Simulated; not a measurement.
# AcClO: doping and the phonons

Aim: how do added electrons or holes change the phonons of AcClO?

Calculated with an electronic-structure code; DFT LDA, scalar-relativistic, plane waves, PAW.

The database entry behind the starting cell is an old determination (1949), so it need not match the best structure at ambient conditions.

## Step 1: The starting structure

Symmetry: P4/nmm, No. 129, tetragonal system. The conventional cell has a = 4.250 Å, b = 4.250 Å, c = 7.080 Å, α = 90.00°, β = 90.00°, γ = 90.00°. Nearest to Ac lie 4 O at 2.48 Å and 6 Cl at 3.26 to 3.82 Å. Cl has 6 Ac at 3.26 to 3.82 Å and 4 O at 3.32 Å nearest. Nearest to O lie 4 Ac at 2.48 Å. Farther neighbours and most contacts between anions are not listed.

## Step 2: Run at the given cell

The cell keeps its given size, so that the results do not carry the functional's error in volume. The ions relax in it.

Contents of input.yaml:

```yaml
crystal:
  lattice:
    - [4.25, 0.0, 0.0]
    - [0.0, 4.25, 0.0]
    - [0.0, 0.0, 7.08]
  atoms:
    - { symbol: Ac, position: [0.0, 0.5, 0.18] }
    - { symbol: Ac, position: [0.5, 0.0, 0.82] }
    - { symbol: Cl, position: [0.0, 0.5, 0.64] }
    - { symbol: Cl, position: [0.5, 0.0, 0.36] }
    - { symbol: O, position: [0.0, 0.0, 0.0] }
    - { symbol: O, position: [0.5, 0.5, 0.0] }
kpoints:
  mp_grid: { grid: [6, 6, 4] }
hamiltonian:
  xc: lda
scf:
  occupations: { method: gaussian, width: 0.02 }
output:
  forces: true
  stress: true
  eigenvalues: true
  populations: true
  write_density: true
  write_potential: true
  elf: true
  volumetric_format: npy
relax:
  adjacent_minimum: "off"
  f_tol: 0.001
  max_steps: 60
```

The run is started by

```bash
> dft run input.yaml --threads 4 --pin off --max-ram 9216MiB --backend cpu --events-out ev --progress --plain --runs-dir out
```

Numbers of over 12 decimals in the logs are rounded to 6 here.

Output:

```text
Warning: output.stress: scf.convergence.dr2_threshold = 1e-9 eV (the default of a walk held to its f_tol) is looser than the 6e-10 eV advised for a printed stress (1e-10 eV for each atom of the cell: 6). What an SCF threshold leaves in a stress goes as its square root, and in the free energy as the threshold itself, and one threshold admits the most on a small cell: [figures from the program's tests cut] Every solve  [...]
Ac: projections on atomic orbitals take those of the free atom [Xe 4f14] 5d10 5f0 6s2 6p6 6d1 7s2, of charge +0.00 (hamiltonian.pseudopotentials.projection_atoms); the dataset's partial waves leave at most 8.6e-6 of an orbital's norm unspanned inside its sphere
Engine: dft, aarch64-unknown-linux-gnu
Pseudopotentials: kind: paw
Pseudopotential: Ac, paw, valence charge 21, recommended cutoff 590 eV (normal), Ac.paw
Pseudopotential: Cl, paw, valence charge 7, recommended cutoff 420 eV (normal), Cl.paw
Pseudopotential: O, paw, valence charge 6, recommended cutoff 420 eV (normal), O.paw
Functional definition: SPW92
  exchange = slater_x
  correlation = pw_c
Crystal: 6 atoms, lattice volume = 127.883 Å³
Basis set: ecut = 590 eV, 4193 PW (Γ)
Bands: 41, of which v1, the nominal top of the filled ones, is band 34 counted from 1 (33 counted from 0)
Symmetry: 16 space group operations
Space group: P4/nmm (ITA 129), of the structure as read, at distance tolerance 5.0e-5 Å
k-points: 30 of 144
Non-local potential: Ac, projectors of the file, l = 0: 3, l = 1: 3, l = 2: 3, l = 3: 3
Non-local potential: Cl, projectors of the file, l = 0: 2, l = 1: 2, l = 2: 2
Non-local potential: O, projectors of the file, l = 0: 2, l = 1: 2, l = 2: 1
PAW form: soft (Blöchl's): semilocal exchange-correlation on the pseudo side does not see the compensation charge
PAW frozen core: Ac, regenerated for the run's functional, and the local potential with it (the file was generated under x = pbe(κ = 0.804, μ = 0.219515), c = pbe(β = 0.066725))
PAW frozen core: Cl, regenerated for the run's functional, and the local potential with it (the file was generated under x = pbe(κ = 0.804, μ = 0.219515), c = pbe(β = 0.066725))
PAW frozen core: O, regenerated for the run's functional, and the local potential with it (the file was generated under x = pbe(κ = 0.804, μ = 0.219515), c = pbe(β = 0.066725))
PAW one-centre angular grid: Ac, 590 points (default); XC on 64 Gauss nodes
PAW one-centre angular grid: Cl, 110 points (default); XC on 64 Gauss nodes
PAW one-centre angular grid: O, 110 points (default); XC on 64 Gauss nodes
Initial density: superposition of atomic densities (chi_scale 0.1, normalization cell, long waves kept (reshape's long-wave potential 0.03 eV rms))
Initial wavefunctions: pseudopotential atomic-orbital guess
Functional: x = slater, c = lda
SCF iter   1: F=—  HF=-34570.639095 eV  |F-HF|=—  |Δ(HF+E_count)|=         —  Δρ=7.02e-2  dr2=1.58e1  ethr=3.10e-3  ⟨swp⟩=16.8  Hψ=8235  notcnv=0
preconditioner: auto → Resta (q_TF=auto, 2.456 Å⁻¹)  ε∞=4.3  [insulator: Δε(μ)=2.464 eV  Ē_g=12.035 eV  σ=0.020 eV  W_gap=1.00  n_scr=36 (ndim 8)  ℏωp=21.8 eV  f_vac=0.000  D(μ)=0.00/eV (n_scr^D=0)  ε∞_Penn≈4.3]
SCF iter   2: F=—  HF=-34566.452975 eV  |F-HF|=—  |Δ(HF+E_count)|=    4.19e0  Δρ=2.56e-2  dr2=2.48e0  ethr=3.10e-3  ⟨swp⟩=6.3  Hψ=3113  notcnv=0  defer=69
SCF iter   3: F=—  HF=-34565.562442 eV  |F-HF|=—  |Δ(HF+E_count)|=   8.91e-1  Δρ=1.38e-2  dr2=3.93e-1  ethr=3.10e-3  ⟨swp⟩=5.3  Hψ=2530  notcnv=0  defer=69
SCF iter   4: F=—  HF=-34565.423073 eV  |F-HF|=—  |Δ(HF+E_count)|=   1.39e-1  Δρ=8.97e-3  dr2=1.15e-1  ethr=5.77e-4  ⟨swp⟩=5.5  Hψ=2450  notcnv=0  defer=69
SCF iter   5: F=—  HF=-34565.396730 eV  |F-HF|=—  |Δ(HF+E_count)|=   2.63e-2  Δρ=2.54e-3  dr2=6.83e-3  ethr=1.68e-4  ⟨swp⟩=4.8  Hψ=2385  notcnv=0  defer=70
SCF iter   6: F=—  HF=-34565.396417 eV  |F-HF|=—  |Δ(HF+E_count)|=   3.13e-4  Δρ=4.03e-4  dr2=2.47e-4  ethr=1.00e-5  ⟨swp⟩=2.7  Hψ=2173  notcnv=0  defer=69
SCF iter   7: F=—  HF=-34565.396456 eV  |F-HF|=—  |Δ(HF+E_count)|=   3.92e-5  Δρ=8.21e-5  dr2=9.08e-6  ethr=3.63e-7  ⟨swp⟩=2.1  Hψ=1597  notcnv=0  defer=69
SCF iter   8: F=—  HF=-34565.396503 eV  |F-HF|=—  |Δ(HF+E_count)|=   4.69e-5  Δρ=3.07e-5  dr2=1.01e-6  ethr=1.34e-8  ⟨swp⟩=2.0  Hψ=1946  notcnv=0  defer=69
SCF iter   9: F=-34565.396503 eV  HF=-34565.396503 eV  |F-HF|=5.83e-9  |Δ(HF+E_count)|=   3.14e-8  Δρ=5.03e-6  dr2=2.29e-8  ethr=1.47e-10  ⟨swp⟩=23.3  Hψ=13429  notcnv=0
SCF 1 converged in 9 iterations: F = -34565.396503 eV  dr2 = 2.29e-8
  greatest PAW one-centre occupation: 0.994 electrons in one spin orbital (limit 2), on the Ac atom at site 1 (counted from 0), in its partial waves of l = 2
relax step   1: F+E_penalty+E_count = -34565.39650274 eV  Δ(F+E_penalty+E_count) = +0.000e0 eV  max|allowed force component| = 5.443e-1 eV/Å  Δτ_max = 0.0000 Å  (9 SCF iters, dr2 threshold 1.00e-7 eV, accepted)
Initial density: handed on by an earlier stage of this run
Initial wavefunctions: those handed on with the density
iter 1 solved again at ethr=6.14e-4 eV; its pass at ethr=3.10e-3 eV (dr2=4.17e-1 eV) is discarded
SCF iter   1: F=—  HF=-34565.387817 eV  |F-HF|=—  |Δ(HF+E_count)|=         —  Δρ=1.51e-2  dr2=4.29e-1  ethr=6.14e-4  ⟨swp⟩=1.0  Hψ=6201  notcnv=0  defer=60
preconditioner: auto → Resta (q_TF=auto, 2.456 Å⁻¹)  ε∞=3.7  [insulator: Δε(μ)=4.980 eV  Ē_g=13.198 eV  σ=0.020 eV  W_gap=1.00  n_scr=36 (ndim 8)  ℏωp=21.8 eV  f_vac=0.029  D(μ)=0.00/eV (n_scr^D=0)  ε∞_Penn≈3.7]
SCF iter   2: F=—  HF=-34565.284644 eV  |F-HF|=—  |Δ(HF+E_count)|=   1.03e-1  Δρ=6.94e-3  dr2=4.67e-2  ethr=6.14e-4  ⟨swp⟩=3.5  Hψ=1961  notcnv=0  defer=60
SCF iter   3: F=—  HF=-34565.270589 eV  |F-HF|=—  |Δ(HF+E_count)|=   1.41e-2  Δρ=3.23e-3  dr2=1.04e-2  ethr=6.87e-5  ⟨swp⟩=3.8  Hψ=2352  notcnv=0  defer=74
SCF iter   4: F=—  HF=-34565.268052 eV  |F-HF|=—  |Δ(HF+E_count)|=   2.54e-3  Δρ=8.02e-4  dr2=3.91e-4  ethr=1.53e-5  ⟨swp⟩=2.8  Hψ=1888  notcnv=0  defer=74
SCF iter   5: F=—  HF=-34565.267991 eV  |F-HF|=—  |Δ(HF+E_count)|=   6.05e-5  Δρ=1.23e-4  dr2=2.50e-5  ethr=5.75e-7  ⟨swp⟩=2.8  Hψ=2372  notcnv=0  defer=74
SCF iter   6: F=-34565.267993 eV  HF=-34565.267993 eV  |F-HF|=1.72e-7  |Δ(HF+E_count)|=   2.08e-6  Δρ=2.66e-5  dr2=1.12e-6  ethr=2.72e-8  ⟨swp⟩=21.2  Hψ=13437  notcnv=0
SCF 2 converged in 6 iterations: F = -34565.267993 eV  dr2 = 1.12e-6
relax step   2: F+E_penalty+E_count = -34565.26799319 eV  Δ(F+E_penalty+E_count) = +1.285e-1 eV  max|allowed force component| = 1.649e0 eV/Å  Δτ_max = 0.1169 Å  (6 SCF iters, dr2 threshold 1.85e-5 eV, rejected (line search))
SCF iter   1: F=—  HF=-34565.476797 eV  |F-HF|=—  |Δ(HF+E_count)|=         —  Δρ=1.16e-2  dr2=2.47e-1  ethr=2.93e-3  ⟨swp⟩=5.5  Hψ=3298  notcnv=0  defer=68
preconditioner: auto → Resta (q_TF=auto, 2.456 Å⁻¹)  ε∞=3.8  [insulator: Δε(μ)=4.072 eV  Ē_g=12.979 eV  σ=0.020 eV  W_gap=1.00  n_scr=36 (ndim 8)  ℏωp=21.8 eV  f_vac=0.015  D(μ)=0.00/eV (n_scr^D=0)  ε∞_Penn≈3.8]
SCF iter   2: F=—  HF=-34565.429749 eV  |F-HF|=—  |Δ(HF+E_count)|=   4.70e-2  Δρ=5.51e-3  dr2=2.72e-2  ethr=3.63e-4  ⟨swp⟩=3.1  Hψ=2227  notcnv=0  defer=72
SCF iter   3: F=—  HF=-34565.422688 eV  |F-HF|=—  |Δ(HF+E_count)|=   7.06e-3  Δρ=2.51e-3  dr2=6.06e-3  ethr=4.00e-5  ⟨swp⟩=3.6  Hψ=2118  notcnv=0  defer=72
SCF iter   4: F=—  HF=-34565.421057 eV  |F-HF|=—  |Δ(HF+E_count)|=   1.63e-3  Δρ=6.11e-4  dr2=2.38e-4  ethr=8.91e-6  ⟨swp⟩=2.5  Hψ=1848  notcnv=0  defer=72
SCF iter   5: F=—  HF=-34565.420994 eV  |F-HF|=—  |Δ(HF+E_count)|=   6.26e-5  Δρ=8.77e-5  dr2=1.66e-5  ethr=3.51e-7  ⟨swp⟩=2.9  Hψ=2303  notcnv=0  defer=72
SCF iter   6: F=—  HF=-34565.421040 eV  |F-HF|=—  |Δ(HF+E_count)|=   4.56e-5  Δρ=2.27e-5  dr2=8.77e-7  ethr=2.44e-8  ⟨swp⟩=2.0  Hψ=1542  notcnv=0  defer=72
SCF iter   7: F=-34565.421040 eV  HF=-34565.421040 eV  |F-HF|=9.39e-9  |Δ(HF+E_count)|=   2.21e-9  Δρ=6.69e-6  dr2=5.23e-8  ethr=1.47e-10  ⟨swp⟩=19.5  Hψ=10950  notcnv=0
SCF 3 converged in 7 iterations: F = -34565.421040 eV  dr2 = 5.23e-8
relax step   3: F+E_penalty+E_count = -34565.42103960 eV  Δ(F+E_penalty+E_count) = -2.454e-2 eV  max|allowed force component| = 5.755e-2 eV/Å  Δτ_max = 0.0340 Å  (7 SCF iters, dr2 threshold 1.00e-7 eV, accepted)
[...]
relax step   4: F+E_penalty+E_count = -34565.42181274 eV  Δ(F+E_penalty+E_count) = -7.731e-4 eV  max|allowed force component| = 2.660e-2 eV/Å  Δτ_max = 0.0077 Å  (4 SCF iters, dr2 threshold 2.07e-7 eV, accepted)
[...]
relax step   5: F+E_penalty+E_count = -34565.42206241 eV  Δ(F+E_penalty+E_count) = -2.497e-4 eV  max|allowed force component| = 7.102e-4 eV/Å  Δτ_max = 0.0075 Å  (5 SCF iters, dr2 threshold 4.42e-8 eV, accepted)
iter 1 solved again at ethr=1.51e-11 eV; its pass at ethr=3.10e-3 eV (dr2=1.02e-8 eV) is discarded
SCF iter   1: F=—  HF=-34565.422062 eV  |F-HF|=—  |Δ(HF+E_count)|=         —  Δρ=2.95e-6  dr2=1.02e-8  ethr=1.51e-11  ⟨swp⟩=1.0  Hψ=3180  notcnv=0
preconditioner: auto → Resta (q_TF=auto, 2.456 Å⁻¹)  ε∞=3.8  [insulator: Δε(μ)=4.330 eV  Ē_g=13.052 eV  σ=0.020 eV  W_gap=1.00  n_scr=36 (ndim 8)  ℏωp=21.8 eV  f_vac=0.020  D(μ)=0.00/eV (n_scr^D=0)  ε∞_Penn≈3.8]
SCF iter   2: F=—  HF=-34565.422062 eV  |F-HF|=—  |Δ(HF+E_count)|=  7.28e-12  Δρ=1.76e-6  dr2=3.97e-9  ethr=1.51e-11  ⟨swp⟩=1.0  Hψ=1160  notcnv=0
SCF iter   3: F=-34565.422062 eV  HF=-34565.422062 eV  |F-HF|=3.13e-10  |Δ(HF+E_count)|=  4.00e-10  Δρ=6.33e-7  dr2=4.55e-10  ethr=1.47e-12  ⟨swp⟩=6.0  Hψ=7680  notcnv=0
SCF 6 converged in 3 iterations: F = -34565.422062 eV  dr2 = 4.55e-10
relax step   6: F+E_penalty+E_count = -34565.42206241 eV  Δ(F+E_penalty+E_count) = -1.572e-9 eV  max|allowed force component| = 7.117e-4 eV/Å  Δτ_max = 0.0000 Å  (3 SCF iters, accepted)
SCF converged after 3 iterations
Free energy (F): -34565.422062 eV
Harris-Foulkes:  -34565.422062 eV  (|F-HF|=3.13e-10)
Internal energy: -34565.422062 eV  (E = F + TS)
E sigma→0 (E₀):  -34565.422062 eV
Fermi energy:    10.923936 eV
--- Per-component energies (eV) ---
  E_band       = -1236.415173
  E_kinetic    = 1470.031956
  E_local      = -8529.067069  (includes V_loc(G=0)·N_el)
  E_nonlocal   = 1437.956881
  E_hartree    = 3109.338401
  E_xc         = -1587.419123
  E_vxc        = -884.968714  (∫ρ·V_xc dr)
  E_paw        = -24139.279769  (= ΣΔE_a)
  E_vpaw       = -949.046178  (= ΣTr[D̂ρ^β])
  E_aug_tail   = 0.001934  (compensation charges beyond the density's cutoff)
  E_ewald      = -6328.279296
  E_core_change = 1.294021  (= ΣΔE_core)
  E_smearing   = -0.000000  (= −TS)
  E_closure    = -0.000000  (closes the sum)
  Σ components = -34565.422062   (vs F -34565.422062, Δ=0.00e0)
--- Forces (eV/Å), atoms counted from 1 ---
  atom   1  Ac     0.00000000     0.00000000     0.00027014
  atom   2  Ac     0.00000000     0.00000000    -0.00027014
  atom   3  Cl     0.00000000     0.00000000    -0.00071169
  atom   4  Cl     0.00000000     0.00000000     0.00071169
  atom   5  O      0.00000000     0.00000000    -0.00000000
  atom   6  O      0.00000000     0.00000000    -0.00000000
  max |Σ_I F_I| component: 1.39e-16 eV/Å
--- Stress (GPa, compression-positive) ---
       -4.178396       0.000000       0.000000
        0.000000      -4.178396       0.000000
        0.000000       0.000000      -3.559176
  P = ⅓ Tr σ = -3.9720 GPa (-39.720 kbar)
--- Band table (eV; the first three rows and the last of 30) ---
  k-point 0: bands = [... 30 lower, 7.6825, 8.3501, 8.7590, 8.7590, 13.0887, 13.5655, 14.4383, 14.7782, ... 3 higher]
  k-point 1: bands = [... 30 lower, 7.7660, 8.1134, 8.7043, 8.7043, 13.3296, 13.9495, 14.7386, 14.8255, ... 3 higher]
  k-point 2: bands = [... 30 lower, 7.8690, 7.8690, 8.6339, 8.6339, 13.9239, 14.0170, 14.6263, 14.8823, ... 3 higher]
  k-point 29: bands = [... 30 lower, 8.2666, 8.2666, 8.5853, 8.5853, 15.2668, 15.2668, 15.4165, 15.4165, ... 3 higher]
--- Relaxed structure (6 steps of the walk, 5 accepted, 0 SCFs on fresh bases) ---
  F+E_penalty+E_count = -34565.42206241 eV   max|allowed force component| = 7.117e-4 eV/Å
  atoms:
    - { symbol: Ac, position: [0, 0.5, 0.176165] }
    - { symbol: Ac, position: [0.5, 0, 0.823835] }
    - { symbol: Cl, position: [0, 0.5, 0.633051] }
    - { symbol: Cl, position: [0.5, 0, 0.366949] }
    - { symbol: O, position: [0, 0, -1.6334496007314567e-19] }
    - { symbol: O, position: [0.5, 0.5, -1.6334496007314567e-19] }
--- Löwdin populations: 6 sites ---
  site symbol       q [e]
     0     Ac     20.4408
     1     Ac     20.4408
     2     Cl      7.1274
     3     Cl      7.1274
     4      O      6.3906
     5      O      6.3906
  spilling = 0.001214 (of n_electrons = 68.000000)
```

It took 23 s on 4 threads of Arm Neoverse V2, shared host; peak memory 0.83 GiB; 88 s of CPU time.

The steps of the relaxation:

| step | energy less that of the first step (eV) | largest force component (eV/Å) |
| --- | --- | --- |
| 1 | 0.0000 | 0.5443 |
| 2 | 0.1285 | 1.6487 |
| 3 | -0.0245 | 0.0576 |
| 4 | -0.0253 | 0.0266 |
| 5 | -0.0256 | 0.0007 |
| 6 | -0.0256 | 0.0007 |

Relaxation step 2 was tried and not accepted.

The run keeps the 16 symmetry operations that it works with, so distortions that break them were not tested.

The atoms that moved most (Å):

| atom | dx | dy | dz | length |
| --- | --- | --- | --- | --- |
| Cl4 | 0.000 | 0.000 | 0.049 | 0.049 |
| Cl3 | 0.000 | 0.000 | -0.049 | 0.049 |
| Ac1 | 0.000 | 0.000 | -0.027 | 0.027 |
| Ac2 | 0.000 | 0.000 | 0.027 | 0.027 |

This step gave:

- free energy: -34565.4221 eV
- pressure: -3.972 GPa
- energy per atom: -5760.9037 eV
- volume per atom: 21.31 Å³/atom
- VBM k: 0.1667, 0.1667, 0
- CBM k: 0, 0, 0
- gap on the ground-state mesh: 4.330 eV
- direct gap on the ground-state mesh: 4.330 eV

Valence density in the ac plane at fractional y = 0.000, with atoms of Ac and Cl and O within 0.2 Å of it. It is the smooth field of the valence electrons, not physical close to the nuclei.

Values in e/Å³, 23 rows by 14 columns, each cell a mean:
```
 6  4  1  0  0  1  1  1  1  0  0  1  2  5
 2  2  1  0  1  2  3  3  2  1  1  0  1  2
 1  0  0  1  1  4  9  9  7  2  1  0  0  1
 0  0  0  1  1  7 10 22 10  4  1  0  0  0
 0  0  0  0  1  6 10 13  9  3  1  0  0  0
 0  0  0  0  1  2  5  7  4  2  1  0  0  0
 0  0  0  0  0  1  2  2  1  1  0  0  0  0
 0  0  0  0  0  0  0  0  0  0  0  0  0  0
 0  0  0  0  0  0  0  0  0  0  0  0  0  0
 0  0  0  0  0  0  0  0  0  0  0  0  0  0
 0  0  0  0  0  0  0  0  0  0  0  0  0  0
 0  0  0  0  0  1  1  1  1  0  0  0  0  0
 0  0  0  0  1  1  2  2  2  1  0  0  0  0
 0  0  0  0  1  2  1  1  2  1  1  0  0  0
 0  0  0  0  1  2  1  0  1  1  1  0  0  0
 0  0  0  0  1  1  2  1  2  1  1  0  0  0
 0  0  0  0  0  1  1  1  1  1  0  0  0  0
 0  0  0  0  0  0  1  1  0  0  0  0  0  0
 0  0  0  0  0  0  0  0  0  0  0  0  0  0
 0  0  0  0  0  0  0  0  0  0  0  0  0  0
 1  1  0  0  0  0  0  0  0  0  0  0  1  1
 5  3  1  0  0  0  0  0  0  0  0  0  2  4
 7  5  1  0  0  0  0  1  0  0  0  1  3  6
```
Columns run along a (4.2 Å), rows up along c (7.1 Å). Atoms in or near the plane, at fractional coordinates: Ac at (0.50, 0.82), Cl at (0.50, 0.37), O at (0.00, 0.00).

ELF in the ac plane at fractional y = 0.000, with atoms of Ac and Cl and O within 0.2 Å of it. It is the smooth field of the valence electrons, not physical close to the nuclei.

Ten even steps from '0' (0.00) to '9' (0.88), each cell a mean:
```
68842678742597
98635776763379
86337521376247
42157400167313
10167400167410
00158754577400
00037777776200
00013566642000
00000122110000
00001222210000
00014678763100
00148999997300
00379999998620
01489975899730
01589953799730
00489987899620
00158999997410
00025889874100
22101356521012
76410011100256
98741000002589
78861000003798
37951234312796
```
Columns run along a (4.2 Å), rows up along c (7.1 Å). Atoms in or near the plane, at fractional coordinates: Ac at (0.50, 0.82), Cl at (0.50, 0.37), O at (0.00, 0.00).

Electrostatic potential energy in the ac plane at fractional y = 0.000, with atoms of Ac and Cl and O within 0.2 Å of it. With pseudopotentials it is smooth inside the atoms' cores, unlike the true potential.

Ten even steps from '0' (-92 eV) to '9' (15 eV), each cell a mean:
```
56898877789975
78998521368997
99986113037999
99985069316899
99986037127899
99987300157999
99998754678999
99999888889999
99999999999999
99999999999999
99999999999999
99999988899999
99999765689999
99998644579999
99998544469999
99998654579999
99999877799999
99999999999999
99999999999999
99999999999999
89999999999998
56999999999986
45899999999975
```
Columns run along a (4.2 Å; values clipped at the 3rd and 97th percentile), rows up along c (7.1 Å). Atoms in or near the plane, at fractional coordinates: Ac at (0.50, 0.82), Cl at (0.50, 0.37), O at (0.00, 0.00).

## Step 3: Ground state, charge -0.24 e/cell

A self-consistent run at this geometry gives its density, potential and energy.

Contents of input.yaml:

```yaml
crystal:
  lattice:
    - [4.25, 0.0, 0.0]
    - [0.0, 4.25, 0.0]
    - [0.0, 0.0, 7.08]
  atoms:
    - { symbol: Ac, position: [0.0, 0.5, 0.1761645529] }
    - { symbol: Ac, position: [0.5, 0.0, 0.8238354471] }
    - { symbol: Cl, position: [0.0, 0.5, 0.6330510233] }
    - { symbol: Cl, position: [0.5, 0.0, 0.3669489767] }
    - { symbol: O, position: [0.0, 0.0, 0.0] }
    - { symbol: O, position: [0.5, 0.5, 0.0] }
total_charge: -0.24
kpoints:
  mp_grid: { grid: [8, 8, 6] }
hamiltonian:
  xc: lda
scf:
  occupations: { method: fermi_dirac, width: 0.026 }
  n_extra_bands: 12
output:
  forces: true
  stress: true
  eigenvalues: true
  populations: true
```

Output:

```text
[...]
Crystal: 6 atoms, lattice volume = 127.883 Å³
Basis set: ecut = 590 eV, 4193 PW (Γ)
Bands: 47, of which v1, the nominal top of the filled ones, is band 34 counted from 1 (33 counted from 0)
Symmetry: 16 space group operations
[...]
k-points: 60 of 384
[...]
SCF iter   1: F=—  HF=-34566.772218 eV  |F-HF|=—  |Δ(HF+E_count)|=         —  Δρ=6.92e-2  dr2=1.51e1  ethr=3.10e-3  ⟨swp⟩=15.2  Hψ=19104  notcnv=0  defer=9
[...]
SCF iter   9: F=-34562.156596 eV  HF=-34562.156596 eV  |F-HF|=3.10e-8  |Δ(HF+E_count)|=   2.29e-7  Δρ=7.21e-6  dr2=8.99e-8  ethr=1.47e-10  ⟨swp⟩=19.6  Hψ=22770  notcnv=0
SCF 1 converged in 9 iterations: F = -34562.156596 eV  dr2 = 8.99e-8
[...]
SCF converged after 9 iterations
Free energy (F): -34562.156596 eV
[...]
Internal energy: -34562.155347 eV  (E = F + TS)
E sigma→0 (E₀):  -34562.155972 eV
Entropy (-TS):   -0.001249 eV (-0.208 meV/atom)
Fermi energy:    13.931015 eV
[...]
--- Forces (eV/Å), atoms counted from 1 ---
  atom   1  Ac     0.00000000     0.00000000     0.35837932
  atom   2  Ac     0.00000000     0.00000000    -0.35837932
  atom   3  Cl     0.00000000     0.00000000     0.02464308
  atom   4  Cl     0.00000000     0.00000000    -0.02464308
  atom   5  O      0.00000000     0.00000000    -0.00000000
  atom   6  O      0.00000000     0.00000000     0.00000000
  max |Σ_I F_I| component: 8.33e-17 eV/Å
--- Stress (GPa, compression-positive) ---
       -5.444985       0.000000       0.000000
        0.000000      -5.444985       0.000000
        0.000000       0.000000      -4.186330
  P = ⅓ Tr σ = -5.0254 GPa (-50.254 kbar)
--- Band table (eV; the first three rows and the last of 60) ---
  k-point 0: bands = [... 30 lower, 7.6276, 8.3045, 8.7042, 8.7042, 13.0632, 13.5181, 14.3783, 14.7272, ... 9 higher]
  k-point 1: bands = [... 30 lower, 7.6765, 8.1880, 8.6766, 8.6766, 13.1723, 13.7007, 14.6497, 14.7489, ... 9 higher]
  k-point 2: bands = [... 30 lower, 7.7838, 7.9333, 8.6101, 8.6101, 13.4825, 14.1591, 14.4743, 14.7977, ... 9 higher]
  k-point 59: bands = [... 30 lower, 8.2071, 8.2071, 8.5333, 8.5333, 15.2206, 15.2206, 15.3739, 15.3739, ... 9 higher]
--- Löwdin populations: 6 sites ---
  site symbol       q [e]
     0     Ac     20.5391
     1     Ac     20.5391
     2     Cl      7.1298
     3     Cl      7.1298
     4      O      6.3995
     5      O      6.3995
  spilling = 0.001513 (of n_electrons = 68.240000)
```

Run time: 12 s. Hardware: 4 threads; peak memory 0.97 GiB; 47 s of CPU time.

This step gave:

- free energy: -34562.1566 eV
- energy at zero smearing: -34562.1560 eV
- smearing term TS: 0.001249 eV
- energy per atom: -5760.3593 eV

Force by atom:

| atom | x (eV/Å) | y (eV/Å) | z (eV/Å) | size |
| --- | --- | --- | --- | --- |
| Ac1 | 0.000 | 0.000 | 0.358 | 0.358 |
| Ac2 | 0.000 | 0.000 | -0.358 | 0.358 |
| Cl3 | 0.000 | 0.000 | 0.025 | 0.025 |
| Cl4 | 0.000 | 0.000 | -0.025 | 0.025 |
| O5 | 0.000 | 0.000 | 0.000 | 0.000 |
| O6 | 0.000 | 0.000 | 0.000 | 0.000 |

The largest force, 0.36 eV/Å, shows that the atoms would still move at this level, mesh and basis.

[end of part 1 of 2]

[Launcher and loader lines and one remark on files are left out of these logs.]

[Logs are printed without paths, hosts, clocks, repeated set-up lines and the standing remarks that a program may print on its own settings, such as how far it seeks lower states.]

[Hosts, paths, dates, database ids (printed as entryN), source tags and the programs' standing remarks are cut or masked in the printed files.]
